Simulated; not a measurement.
# H_i (bond centre, by P) in BP (F-43m), charge +1

How does the lattice of BP (F-43m) respond to H_i (bond centre, by P) at charge +1, and which states lie at the filling edge? The model is a cell of 54 host atoms with 1 H put in.

Method: plane-wave PAW DFT, r2SCAN; relaxation and single points of a defect supercell at fixed charge in a uniform background.

**1. Set-up**

The cell holds 55 atoms: 27 B, 27 P and 1 H. Its edges and angles: a = 9.623 Å, b = 9.623 Å, c = 9.623 Å, α = 60.0°, β = 60.0°, γ = 60.0°. It derives from BP (space group F-43m). Nearest the centre at fractional (0.292, 0.625, 0.625): H55 at 0.00 Å, B35 at 0.98 Å, P10 at 0.98 Å, P28 at 2.47 Å, P16 at 2.47 Å, P12 at 2.47 Å, B29 at 2.47 Å, B33 at 2.47 Å. The cell carries charge +1.

As a file:

```xyz
55
Lattice="0.0000 6.8046 6.8046 6.8046 0.0000 6.8046 6.8046 6.8046 0.0000" Properties=species:S:1:pos:R:3 pbc="T T T"
B     0.0000    0.0000    0.0000
P     3.4023    3.4023    3.4023
B     2.2682    2.2682    0.0000
P     5.6705    5.6705    3.4023
B     4.5364    4.5364    0.0000
P     7.9386    7.9386    3.4023
B     2.2682    0.0000    2.2682
P     5.6705    3.4023    5.6705
B     4.5364    2.2682    2.2682
P     7.9386    5.6705    5.6705
B     6.8046    4.5364    2.2682
P    10.2068    7.9386    5.6705
B     4.5364    0.0000    4.5364
P     7.9386    3.4023    7.9386
B     6.8046    2.2682    4.5364
P    10.2068    5.6705    7.9386
B     9.0727    4.5364    4.5364
P    12.4750    7.9386    7.9386
B     0.0000    2.2682    2.2682
P     3.4023    5.6705    5.6705
B     2.2682    4.5364    2.2682
P     5.6705    7.9386    5.6705
B     4.5364    6.8046    2.2682
P     7.9386   10.2068    5.6705
B     2.2682    2.2682    4.5364
P     5.6705    5.6705    7.9386
B     4.5364    4.5364    4.5364
P     7.9386    7.9386    7.9386
B     6.8046    6.8046    4.5364
P    10.2068   10.2068    7.9386
B     4.5364    2.2682    6.8046
P     7.9386    5.6705   10.2068
B     6.8046    4.5364    6.8046
P    10.2068    7.9386   10.2068
B     9.0727    6.8046    6.8046
P    12.4750   10.2068   10.2068
B     0.0000    4.5364    4.5364
P     3.4023    7.9386    7.9386
B     2.2682    6.8046    4.5364
P     5.6705   10.2068    7.9386
B     4.5364    9.0727    4.5364
P     7.9386   12.4750    7.9386
B     2.2682    4.5364    6.8046
P     5.6705    7.9386   10.2068
B     4.5364    6.8046    6.8046
P     7.9386   10.2068   10.2068
B     6.8046    9.0727    6.8046
P    10.2068   12.4750   10.2068
B     4.5364    4.5364    9.0727
P     7.9386    7.9386   12.4750
B     6.8046    6.8046    9.0727
P    10.2068   10.2068   12.4750
B     9.0727    9.0727    9.0727
P    12.4750   12.4750   12.4750
H     8.5057    6.2375    6.2375
```

Screening for the image-charge correction: ε∞ = 9.31, ε0 = 9.42, computed on the host (DFPT, PBEsol, on the r2SCAN cell), and a cell off the functional's own equilibrium shifts the ionic part.

The cell's shortest repeat is 9.6 Å.

**2. Relaxing the atoms, r2SCAN**

Random displacements of about 0.05 Å break the site symmetry at the start, so that the relaxation can reach a distorted minimum if there is one. Forces are taken on a 2×2×2 shifted mesh. The cell holds 1 electron fewer than the neutral one, with a uniform background that keeps it neutral on the whole.

Input file qp1.relax/input.yaml:

```yaml
crystal:
  lattice:
    - [0.0, 2.26818541, 2.26818541]
    - [2.26818541, 0.0, 2.26818541]
    - [2.26818541, 2.26818541, 0.0]
  atoms:
    - { symbol: B, position: [0.0, 0.0, 0.0] }
    - { symbol: P, position: [0.75, 0.75, 0.75] }
  supercell: [3, 3, 3]
  defects: [{ interstitial: { symbol: H, position: [0.291667, 0.625, 0.625] } }]
total_charge: 1
basis:
  ecutwfc: 500
  xc_grid: 2
hamiltonian:
  xc: r2scan
  pseudopotentials: { kind: paw, paw: { folder: soft_1 } }
kpoints:
  mp_grid: { grid: [2, 2, 2], shift: [0.5, 0.5, 0.5] }
scf:
  occupations: { method: fixed }
  max_iter: 100
output:
  forces: true
  charged_corrections: { epsilon: 9.31, static_epsilon: 9.42 }
relax:
  f_tol: 0.02
  max_steps: 80
  random_displacement: { amplitude: 0.05, seed: 5829 }
checkpoint:
  write: "../qp1.relax.run"
  compress: false
  write_wavefunctions: true
  write_every: 100000
```

Command:

```sh
dft run input.yaml --threads 4 --pin off --max-ram 7536MiB --backend cpu --events-out ev --progress --plain --runs-dir out
```

Numbers of over 12 decimals in the logs are rounded to 6 here.

The log of the run:

```text
[... repeated set-up lines and file paths are left out, and long positions are rounded to six places ...]
Engine: dft, x86_64-unknown-linux-gnu
Pseudopotentials: kind: paw
Pseudopotential: B, paw, valence charge 3, recommended cutoff 500 eV (meta_gga), soft_1/B.paw
Pseudopotential: P, paw, valence charge 5, recommended cutoff 500 eV (meta_gga), soft_1/P.paw
Pseudopotential: H, paw, valence charge 1, recommended cutoff 500 eV (meta_gga), soft_1/H.paw
Functional definition: r2SCAN
  parameter k0 = 0.174
  parameter k1 = 0.065
  parameter a1 = 4.9479
  exchange = r2scan_x(k0 = k0, k1 = k1, a1 = a1)
  correlation = r2scan_c
Crystal: 55 atoms, lattice volume = 630.129 Å³
Basis set: ecut = 500 eV, 16049 PW (Γ), exchange–correlation on 144×144×144 points (8 copies of the dense FFT grid, shifted against one another)
Bands: 163, of which v1, the nominal top of the filled ones, is band 108 counted from 1 (107 counted from 0)
Symmetry: 1 space group operations
k-points: 4 of 8 (time reversal used)
Non-local potential: B, projectors of the file, l = 0: 2, l = 1: 2, l = 2: 1
Non-local potential: P, projectors of the file, l = 0: 2, l = 1: 2, l = 2: 1
Non-local potential: H, projectors of the file, l = 0: 2, l = 1: 1
PAW form: soft (Blöchl's): semilocal exchange-correlation on the pseudo side does not see the compensation charge
PAW frozen core: B, regenerated for the run's functional (the file was generated under x = pbe(κ = 0.804, μ = 0.219515), c = pbe(β = 0.066725))
PAW frozen core: P, regenerated for the run's functional (the file was generated under x = pbe(κ = 0.804, μ = 0.219515), c = pbe(β = 0.066725))
PAW one-centre angular grid: B, 302 points (default); XC on 223 of its mesh's 2233 points in the sphere
PAW one-centre angular grid: P, 302 points (default); XC on 160 Gauss nodes
PAW one-centre angular grid: H, 302 points (default); XC on 160 Gauss nodes
Initial density: superposition of atomic densities (chi_scale 0.1, normalization cell, long waves kept (reshape's long-wave potential 0.01 eV rms))
Initial wavefunctions: pseudopotential atomic-orbital guess
Functional: x = r2scan, c = r2scan; τ floored in thin density (d = 2e-4 eV/Å³)
SCF iter   1: F=—  HF=-24777.985219 eV  |F-HF|=—  |Δ(HF+E_count)|=         —  Δρ=9.02e-2  dr2=5.37e1  dr2_τ=5.96e0  ethr=3.10e-3  ⟨swp⟩=5.8  Hψ=2316  notcnv=0  defer=200
preconditioner: auto → Resta (q_TF=auto, 2.282 Å⁻¹)  ε∞=4.4  [insulator: Δε(μ)=2.157 eV  Ē_g=11.800 eV  n_scr=136 (ndim 8)  ℏωp=21.7 eV  f_vac=0.000  ε∞_Penn≈4.4]
SCF iter   2: F=—  HF=-24767.770939 eV  |F-HF|=—  |Δ(HF+E_count)|=    1.02e1  Δρ=4.51e-2  dr2=1.19e1  dr2_τ=2.80e-1  ethr=3.10e-3  ⟨swp⟩=3.0  Hψ=1161  notcnv=0  defer=208
SCF iter   3: F=—  HF=-24766.562019 eV  |F-HF|=—  |Δ(HF+E_count)|=    1.21e0  Δρ=8.51e-3  dr2=5.05e-1  dr2_τ=1.86e-2  ethr=3.10e-3  ⟨swp⟩=2.2  Hψ=921  notcnv=0  defer=201
SCF iter   4: F=—  HF=-24766.583320 eV  |F-HF|=—  |Δ(HF+E_count)|=   2.13e-2  Δρ=1.54e-3  dr2=1.02e-2  dr2_τ=7.51e-4  ethr=2.34e-4  ⟨swp⟩=3.8  Hψ=909  notcnv=0  defer=212
SCF iter   5: F=—  HF=-24766.588146 eV  |F-HF|=—  |Δ(HF+E_count)|=   4.83e-3  Δρ=2.52e-4  dr2=4.87e-4  dr2_τ=4.05e-5  ethr=4.71e-6  ⟨swp⟩=2.8  Hψ=911  notcnv=0  defer=212
SCF iter   6: F=—  HF=-24766.588015 eV  |F-HF|=—  |Δ(HF+E_count)|=   1.31e-4  Δρ=5.15e-5  dr2=1.70e-5  dr2_τ=1.01e-6  ethr=2.26e-7  ⟨swp⟩=2.8  Hψ=1224  notcnv=0  defer=212
SCF iter   7: F=-24766.588017 eV  HF=-24766.588017 eV  |F-HF|=1.82e-7  |Δ(HF+E_count)|=   2.79e-6  Δρ=7.85e-6  dr2=4.49e-7  dr2_τ=3.93e-8  ethr=4.63e-9  ⟨swp⟩=5.0  Hψ=2138  notcnv=0
SCF 1 converged in 7 iterations: F = -24766.588017 eV  dr2 = 4.49e-7
  greatest PAW one-centre occupation: 0.784 electrons in one spin orbital (limit 2), on the P atom at site 9 (counted from 0), in its partial waves of l = 0
relax step   1: F+E_penalty+E_count = -24766.58801729 eV  Δ(F+E_penalty+E_count) = +0.000e0 eV  max|allowed force component| = 1.901e1 eV/Å  Δτ_max = 0.0000 Å  (7 SCF iters, dr2 threshold 1.00e-5 eV, accepted)
[... the SCF cycles and remarks between the steps are left out from here to the last step ...]
relax step   2: F+E_penalty+E_count = -24771.75498529 eV  Δ(F+E_penalty+E_count) = -5.167e0 eV  max|allowed force component| = 7.268e0 eV/Å  Δτ_max = 0.1486 Å  (5 SCF iters, dr2 threshold 1.00e-4 eV, accepted)
relax step   3: F+E_penalty+E_count = -24773.53800608 eV  Δ(F+E_penalty+E_count) = -1.783e0 eV  max|allowed force component| = 2.793e0 eV/Å  Δτ_max = 0.1651 Å  (5 SCF iters, dr2 threshold 1.00e-4 eV, accepted)
relax step   4: F+E_penalty+E_count = -24773.88240136 eV  Δ(F+E_penalty+E_count) = -3.444e-1 eV  max|allowed force component| = 5.050e-1 eV/Å  Δτ_max = 0.2000 Å  (5 SCF iters, dr2 threshold 1.00e-4 eV, accepted)
relax step   5: F+E_penalty+E_count = -24773.95226607 eV  Δ(F+E_penalty+E_count) = -6.986e-2 eV  max|allowed force component| = 1.638e-1 eV/Å  Δτ_max = 0.2000 Å  (5 SCF iters, dr2 threshold 1.59e-5 eV, accepted)
relax step   6: F+E_penalty+E_count = -24773.96609583 eV  Δ(F+E_penalty+E_count) = -1.383e-2 eV  max|allowed force component| = 1.324e-1 eV/Å  Δτ_max = 0.1169 Å  (5 SCF iters, dr2 threshold 1.68e-6 eV, accepted)
relax step   7: F+E_penalty+E_count = -24773.97017367 eV  Δ(F+E_penalty+E_count) = -4.078e-3 eV  max|allowed force component| = 7.936e-2 eV/Å  Δτ_max = 0.0871 Å  (5 SCF iters, dr2 threshold 1.84e-6 eV, accepted)
relax step   8: F+E_penalty+E_count = -24773.97113652 eV  Δ(F+E_penalty+E_count) = -9.629e-4 eV  max|allowed force component| = 1.988e-2 eV/Å  Δτ_max = 0.0625 Å  (4 SCF iters, dr2 threshold 2.26e-6 eV, accepted)
relax step   9: F+E_penalty+E_count = -24773.97113666 eV  Δ(F+E_penalty+E_count) = -1.382e-7 eV  max|allowed force component| = 1.974e-2 eV/Å  Δτ_max = 0.0000 Å  (3 SCF iters, accepted)
relax step  10: F+E_penalty+E_count = -24773.97143075 eV  Δ(F+E_penalty+E_count) = -2.941e-4 eV  max|allowed force component| = 1.483e-2 eV/Å  Δτ_max = 0.0303 Å  (5 SCF iters, accepted)
relax step  11: F+E_penalty+E_count = -24773.97163824 eV  Δ(F+E_penalty+E_count) = -2.075e-4 eV  max|allowed force component| = 2.742e-2 eV/Å  Δτ_max = 0.0557 Å  (5 SCF iters, accepted)
relax step  12: F+E_penalty+E_count = -24773.97171483 eV  Δ(F+E_penalty+E_count) = -7.659e-5 eV  max|allowed force component| = 2.657e-2 eV/Å  Δτ_max = 0.0252 Å  (4 SCF iters, dr2 threshold 4.24e-7 eV, accepted)
relax step  13: F+E_penalty+E_count = -24773.97177592 eV  Δ(F+E_penalty+E_count) = -6.109e-5 eV  max|allowed force component| = 1.561e-2 eV/Å  Δτ_max = 0.0286 Å  (4 SCF iters, dr2 threshold 6.63e-7 eV, accepted)
iter 1 solved again at ethr=4.06e-11 eV; its pass at ethr=3.10e-3 eV (dr2=8.77e-8 eV) is discarded
SCF iter   1: F=—  HF=-24773.971776 eV  |F-HF|=—  |Δ(HF+E_count)|=         —  Δρ=4.90e-6  dr2=8.76e-8  dr2_τ=7.22e-9  ethr=4.06e-11  ⟨swp⟩=1.0  Hψ=1536  notcnv=0  defer=194
SCF iter   2: F=-24773.971776 eV  HF=-24773.971776 eV  |F-HF|=3.78e-8  |Δ(HF+E_count)|=   5.28e-8  Δρ=2.94e-6  dr2=3.14e-8  dr2_τ=1.50e-9  ethr=4.06e-11  ⟨swp⟩=3.5  Hψ=1571  notcnv=0
SCF 14 converged in 2 iterations: F = -24773.971776 eV  dr2 = 3.14e-8
relax step  14: F+E_penalty+E_count = -24773.97177593 eV  Δ(F+E_penalty+E_count) = -1.136e-8 eV  max|allowed force component| = 1.564e-2 eV/Å  Δτ_max = 0.0000 Å  (2 SCF iters, accepted)
NSCF: frozen V_eff on 4 k-points
the band table was solved once a step of the walk had ended and its energy, with any forces and stress, was formed, with the checks that follow a solve (3918 applications of the Hamiltonian). They found nothing against the state; [...]
iter 1 solved again at ethr=1.45e-11 eV; its pass at ethr=3.10e-3 eV (dr2=3.13e-8 eV) is discarded
SCF iter   1: F=—  HF=-24773.971776 eV  |F-HF|=—  |Δ(HF+E_count)|=         —  Δρ=2.94e-6  dr2=3.13e-8  dr2_τ=1.50e-9  ethr=1.45e-11  ⟨swp⟩=1.0  Hψ=1820  notcnv=0
SCF iter   2: F=-24773.971776 eV  HF=-24773.971776 eV  |F-HF|=1.54e-8  |Δ(HF+E_count)|=   2.60e-8  Δρ=1.81e-6  dr2=1.24e-8  dr2_τ=5.29e-10  ethr=1.45e-11  ⟨swp⟩=3.0  Hψ=1531  notcnv=0
SCF 15 converged in 2 iterations: F = -24773.971776 eV  dr2 = 1.24e-8
NSCF: frozen V_eff on 4 k-points
the band table was solved once a step of the walk had ended and its energy, with any forces and stress, was formed, with the checks that follow a solve (2447 applications of the Hamiltonian). They found nothing against the state; [...]
SCF converged after 2 iterations
Free energy (F): -24773.971776 eV
Harris-Foulkes:  -24773.971776 eV  (|F-HF|=1.54e-8)
Internal energy: -24773.971776 eV  (E = F + TS)
E sigma→0 (E₀):  -24773.971776 eV
Fermi energy:    8.985431 eV
--- Per-component energies (eV) ---
  E_band       = 507.664767
  E_kinetic    = 3264.214460
  E_local      = -1648.560091  (includes V_loc(G=0)·N_el)
  E_nonlocal   = 1048.122674
  E_hartree    = 465.981425
  E_xc         = -2742.173849
  E_vxc        = -2944.965489  (∫ρ·V_xc dr)
  E_paw        = -17432.182883  (= ΣΔE_a)
  E_vpaw       = -276.683112  (= ΣTr[D̂ρ^β])
  E_aug_tail   = -0.000074  (compensation charges beyond the density's cutoff)
  E_vtau       = 133.573547  (kinetic-family band-sum trace: ∫τ·v_τ [+ j·A + Jᵃ·Aᵃ] dr)
  E_ewald      = -7726.422756
  E_core_change = -2.950681  (= ΣΔE_core)
  E_smearing   = -0.000000  (= −TS)
  E_closure    = 0.000000  (closes the sum)
  E_deformation_potential = 16.295632  (in the stress; not in F)
  Σ components = -24773.971776   (vs F -24773.971776, Δ=0.00e0)
--- Forces (eV/Å), atoms counted from 1 ---
  atom   1  B     -0.00054215    -0.00075492    -0.00051035
  atom   2  P     -0.00146286    -0.00085127     0.00010527
  [... 7 atoms left out ...]
  atom  10  P      0.00066201     0.00149863    -0.00147633
  [... 1 atom left out ...]
  atom  12  P     -0.00205963    -0.00332423    -0.00120585
  [... 3 atoms left out ...]
  atom  16  P     -0.00217743     0.00050620    -0.00171015
  atom  17  B      0.00200491     0.00014643     0.00064962
  [... 10 atoms left out ...]
  atom  28  P     -0.00147605     0.00045944     0.00172246
  atom  29  B      0.00109811     0.00118369     0.00198981
  [... 3 atoms left out ...]
  atom  33  B      0.00043936     0.00200010     0.00132562
  [... 1 atom left out ...]
  atom  35  B     -0.01511133    -0.00530447    -0.00403863
  [... 11 atoms left out ...]
  atom  47  B      0.00130349    -0.00047978    -0.00004191
  [... 7 atoms left out ...]
  atom  55  H      0.01556020     0.00485584     0.00339355
  max |Σ_I F_I| component: 7.26e-3 eV/Å
--- Charged-cell corrections in eV (Makov–Payne, q = +1.000 e, ε = 9.420) ---
  F (periodic)     = -24773.971776  (uncorrected; the corrections below are reported, never added to it)
  E_corr1          = +0.257494  (monopole, q²α_M/2εL)
  F Makov-Payne    = -24773.714282  (F + E_corr1; no measured alignment; for a localised charge, not one spread in a band: unchecked)
  no potential alignment in this run, which stands beside a crystal: run the host's input off dft write-host-input, and read the two finished runs by dft place-levels (neither reads a slab, a wire or a sheet, whose cell leaves a vacuum)
--- Band table (eV) ---
  k-point 0: bands = ["-7.0127", "-6.0192", "-5.5634", "-5.2286", [... 155 left out ...] "15.6200", "15.7652", "15.7890", "16.4907"]
  k-point 1: bands = ["-6.7242", "-6.2679", "-5.9995", "-5.6113", [... 155 left out ...] "15.6856", "15.7278", "15.8461", "15.8844"]
  [... further k-points left out ...]
--- Relaxed structure (14 steps of the walk, 14 accepted, 0 SCFs on fresh bases) ---
  F+E_penalty+E_count = -24773.97177593 eV   max|allowed force component| = 1.564e-2 eV/Å
  atoms:
    - { symbol: B, position: [-0.001479, 0.001067, -0.000318] }
    - { symbol: P, position: [0.248047, 0.250009, 0.248686] }
    [... 7 atoms left out ...]
    - { symbol: P, position: [0.235624, 0.571974, 0.570598] }
    [... 1 atom left out ...]
    - { symbol: P, position: [0.247632, 0.582777, 0.921019] }
    [... 3 atoms left out ...]
    - { symbol: P, position: [0.247648, 0.922518, 0.581504] }
    - { symbol: B, position: [-0.005516, 0.670416, 0.668982] }
    [... 10 atoms left out ...]
    - { symbol: P, position: [0.591539, 0.585155, 0.583802] }
    - { symbol: B, position: [0.331032, 0.328038, 0.666343] }
    [... 3 atoms left out ...]
    - { symbol: B, position: [0.330957, 0.667647, 0.326524] }
    [... 1 atom left out ...]
    - { symbol: B, position: [0.343542, 0.679978, 0.678563] }
    [... 11 atoms left out ...]
    - { symbol: B, position: [0.664279, 0.335244, 0.667376] }
    [... 7 atoms left out ...]
    - { symbol: H, position: [0.358660, 0.599769, 0.595331] }
```

The job ended after 3.2 min (4 threads of Intel Xeon Platinum 8259CL at 2.50GHz (Skylake/Cascade Lake), shared host; peak memory 3.1 GiB).

Step by step:

| step | energy less that of the first step (eV) | largest force component (eV/Å) |
| --- | --- | --- |
| 1 | 0.0000 | 19.0074 |
| 2 | -5.1670 | 7.2682 |
| 3 | -6.9500 | 2.7928 |
| 4 | -7.2944 | 0.5050 |
| 5 | -7.3642 | 0.1638 |
| 6 | -7.3781 | 0.1324 |
| 7 | -7.3822 | 0.0794 |
| 8 | -7.3831 | 0.0199 |
| 9 | -7.3831 | 0.0197 |
| 10 | -7.3834 | 0.0148 |
| 11 | -7.3836 | 0.0274 |
| 12 | -7.3837 | 0.0266 |
| 13 | -7.3838 | 0.0156 |
| 14 | -7.3838 | 0.0156 |

The atoms that moved most (Å, from the sites as typed, ahead of the random displacement, the mean shift of all atoms taken out):

| atom | dx | dy | dz | length |
| --- | --- | --- | --- | --- |
| H55 | -0.371 | 0.262 | 0.282 | 0.535 |
| P10 | -0.161 | -0.177 | -0.177 | 0.298 |
| B35 | 0.174 | 0.158 | 0.158 | 0.283 |
| P28 | 0.018 | 0.067 | 0.066 | 0.096 |
| B33 | -0.037 | -0.055 | -0.011 | 0.067 |
| B29 | -0.036 | -0.010 | -0.054 | 0.065 |
| B53 | 0.036 | 0.037 | 0.037 | 0.064 |
| B17 | 0.044 | -0.014 | -0.014 | 0.048 |

The largest force component ends at 0.0156 eV/Å, within the tolerance of 0.02 eV/Å. The energy fell by 7.38 eV, counted from the randomly displaced start.

Neighbours of H55 at the end:

| atom | distance (Å) |
| --- | --- |
| B35 | 1.284 |
| P10 | 1.481 |
| P28 | 2.123 |
| B33 | 2.453 |
| B29 | 2.470 |
| P16 | 2.686 |
| P12 | 2.703 |
| B51 | 2.881 |
| B47 | 2.898 |

(Part 1 of 2 ends here.)

[Logs are printed without paths, hosts, clocks, repeated set-up lines and the standing remarks that a program may print on its own settings, such as how far it seeks lower states.]

[Hosts, paths, dates, database ids (printed as entryN), source tags and the programs' standing remarks are cut or masked in the printed files.]

[A defect's name tells the site on which it was built; relaxed atoms can leave that site.]

[For some hosts the program warned that the k-mesh of the response run may be too coarse for force constants and the static dielectric constant; such warnings are not shown here.]
